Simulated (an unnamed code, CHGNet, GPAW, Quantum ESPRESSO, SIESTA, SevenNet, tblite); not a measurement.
**How far do other methods lie from plane waves? Void in P4S5 (90 atoms)**

One geometry of void in P4S5 (90 atoms) is solved by several programs and methods. How far do their forces lie from a plane-wave PBE run?

Results are calculated, not measured.

## Step 1: The cell

The cell holds 90 atoms (40 P and 50 S), with edges of 19.17, 10.97 and 13.23 Å. Recipe: P2_1/m (COD entry) P4S5 (cell 6.389, 10.97, 6.613, 90, 115.7, 90), 3 x 1 x 2 conventional cells, the 8 P, 10 S nearest the centre removed; not relaxed, displaced by a Gaussian of 0.02 Å. Then every atom was moved at random, 0.02 Å r.m.s. a Cartesian component. The density is 1.88 g/cm³.

## Step 2: The reference input

Quantum ESPRESSO 7.5: Kohn-Sham DFT, PBE, SSSP efficiency 1.3.0 pseudopotentials, plane waves. Its input, pw.in:

```
&control
  calculation = 'scf'
  pseudo_dir = './pseudo'
  outdir = './tmp'
  disk_io = 'none'
  tprnfor = .true.
  tstress = .true.
/
&system
  ibrav = 0
  nat = 90
  ntyp = 2
  ecutwfc = 45
  ecutrho = 360
  nosym = .true.
  occupations = 'smearing'
  smearing = 'fd'
  degauss = 0.003675
/
&electrons
  conv_thr = 4.5e-07
  electron_maxstep = 100
  mixing_beta = 0.2
  mixing_mode = 'local-TF'
  diagonalization = 'david'
/
ATOMIC_SPECIES
P 30.974 P.upf
S 32.060 S.upf
CELL_PARAMETERS angstrom
19.16700 0.00000 0.00000
0.00000 10.96600 0.00000
-5.72517 0.00000 11.92265
ATOMIC_POSITIONS crystal
P 0.14067 0.14694 0.42753
P 0.19408 0.64858 0.06998
P 0.19121 0.85576 0.07239
P 0.14098 0.35497 0.43003
[... 84 atom lines left out ...]
S 0.88061 0.25117 0.70646
S 0.78634 0.75467 0.79131
K_POINTS gamma
```

```console
$ OMP_NUM_THREADS=1 mpirun -np 4 pw.x -in pw.in > output.txt
```

Wall time 11 min (4 MPI ranks of Intel Xeon 6975P-C (Granite Rapids), shared host); peak memory 6.8 GiB.

It converged with an r.m.s. force component of 0.61 eV/Å and a pressure of 1.1 GPa.

## Step 3: The other programs

- CHGNet: machine-learned potential, published weights.
- GPAW 26.7.0: PAW with atomic orbitals (LCAO), plane waves or a real-space grid of spacing h.
- SIESTA 5.4.2: numerical atomic orbitals, whose automatically made sets are far from complete, with PseudoDojo norm-conserving potentials that we converted to its format (checked against plane waves on the same files for H, C, O, Si, Ge and Ca alone); labels give functional, basis size, energy shift and mesh cutoff.
- SevenNet: machine-learned potential, published weights.
- tblite 0.8.0: extended tight binding, driven from Python.

All use the same cell and atoms, and the electronic-structure runs the same k-mesh.

## Step 4: All runs compared

Differences are against the reference: forces as r.m.s. over components, share as that over the reference's r.m.s. force, slope as the fitted ratio of a run's forces to the reference's.

| run | Δ force, r.m.s. (meV/Å) | share (%) | slope | Δ pressure (GPa) | cores | CPU time | memory (GiB) |
| --- | --- | --- | --- | --- | --- | --- | --- |
| reference | - | - | - | - | 4 | 45 min | 6.8 |
| CHGNet r2SCAN potential | 427 | 69.5 | 0.384 | -1.77 | - | - | - |
| GPAW PBE, LCAO dzp, h 0.2 Å | 241 | 39.3 | 1.041 | - | - | - | - |
| GPAW PBE, LCAO sz(dzp), h 0.2 Å (coarse) | 2913 | 474 | 1.421 | - | - | - | - |
| GPAW PBE, LCAO szp(dzp), h 0.2 Å (coarse) | 770 | 125 | 1.085 | - | - | - | - |
| GPAW revPBE, LCAO dzp, h 0.2 Å | 250 | 40.7 | 1.051 | - | - | - | - |
| SIESTA BLYP, PBE potentials, DZP, shift 0.01 Ry, mesh 300 Ry | 443 | 72.2 | 1.028 | 2.38 | - | - | - |
| SIESTA PBE, DZP, shift 0.01 Ry, mesh 300 Ry | 204 | 33.2 | 1.010 | -0.576 | - | - | - |
| SIESTA PBE, DZP, shift 0.04 Ry, mesh 300 Ry (coarse) | 239 | 38.9 | 1.117 | -8.57 | - | - | - |
| SIESTA PBE, SZ, shift 0.01 Ry, mesh 300 Ry (coarse) | 3025 | 493 | 1.475 | 18.2 | - | - | - |
| SevenNet 0 potential | 277 | 45.1 | 0.756 | -0.787 | - | - | - |
| SevenNet l3i5 potential | 221 | 35.9 | 0.825 | -0.480 | - | - | - |
| tblite GFN1-xTB | 407 | 66.3 | 1.209 | -4.66 | - | - | - |
| tblite GFN2-xTB | 237 | 38.6 | 1.056 | -1.90 | - | - | - |

Rows marked coarse were listed beforehand as settings not expected to be converged; some can still land near the reference.

CPU time is summed over cores on shared hosts, so it is rough.

## Step 5: Findings

Forces lie from 33 % (SIESTA PBE, DZP, shift 0.01 Ry, mesh 300 Ry) to 493 % (SIESTA PBE, SZ, shift 0.01 Ry, mesh 300 Ry, coarse) of the reference's r.m.s. force of 0.61 eV/Å away from it. The PBE runs in local orbitals, coarse settings apart, differ by 33 % (SIESTA PBE, DZP, shift 0.01 Ry, mesh 300 Ry) to 39 % (GPAW PBE, LCAO dzp, h 0.2 Å); basis, grid and potentials can all enter. Tight binding differs by 39 % (tblite GFN2-xTB) to 66 % (tblite GFN1-xTB); it is another model, with fitted parameters of its own, and the xTB methods hold dispersion. Machine-learned potentials differ by 36 % (SevenNet l3i5 potential) to 69 % (CHGNet r2SCAN potential); they were trained on other programs' data, some at another functional. Among those trained on PBE data the slope goes as low as 0.76, with a correlation of 0.89, so directions differ as well as sizes.

Rows with another functional or a dispersion term differ by 41 % (GPAW revPBE, LCAO dzp, h 0.2 Å) to 72 % (SIESTA BLYP, PBE potentials, DZP, shift 0.01 Ry, mesh 300 Ry), which mixes the change of model with differences of basis and potentials, some of them made for another functional. Runs with settings chosen to be coarse differ by 39 % (SIESTA PBE, DZP, shift 0.04 Ry, mesh 300 Ry) to 493 % (SIESTA PBE, SZ, shift 0.01 Ry, mesh 300 Ry), their programs' other errors included. Pressures at PBE, coarse settings apart, lie -0.58 GPa from the reference's.

**Limits.** Periodic xTB results under one method name differ between programs and library versions. The reference's pressure holds the uncorrected Pulay stress of its 45 Ry basis, so small pressure differences may be the reference's own error. Machine-learned potentials mimic data converged in k, so the reference's own k-point error enters their differences. The runs have no spin polarisation, so any moments at edges, vacancies or dangling bonds can't form. The electronic-structure runs sample only Γ, in a cell whose shortest periodic width is 11 Å, which is coarse for a cell with partly filled levels. Where levels are smeared, the DFT runs use Fermi–Dirac occupations at 580 K (0.05 eV), and energies are free energies. The atoms were displaced at random, and shares hang on the size of the forces that this gives. The reference's cutoffs and mesh weren't converged further here.

[Logs are printed without paths, hosts, clocks, repeated set-up lines and the standing remarks that a program may print on its own settings, such as how far it seeks lower states.]

[Hosts, paths, dates, database ids (printed as entryN), source tags and the programs' standing remarks are cut or masked in the printed files.]

[Cells were taken only where this reference lay near another plane-wave run.]
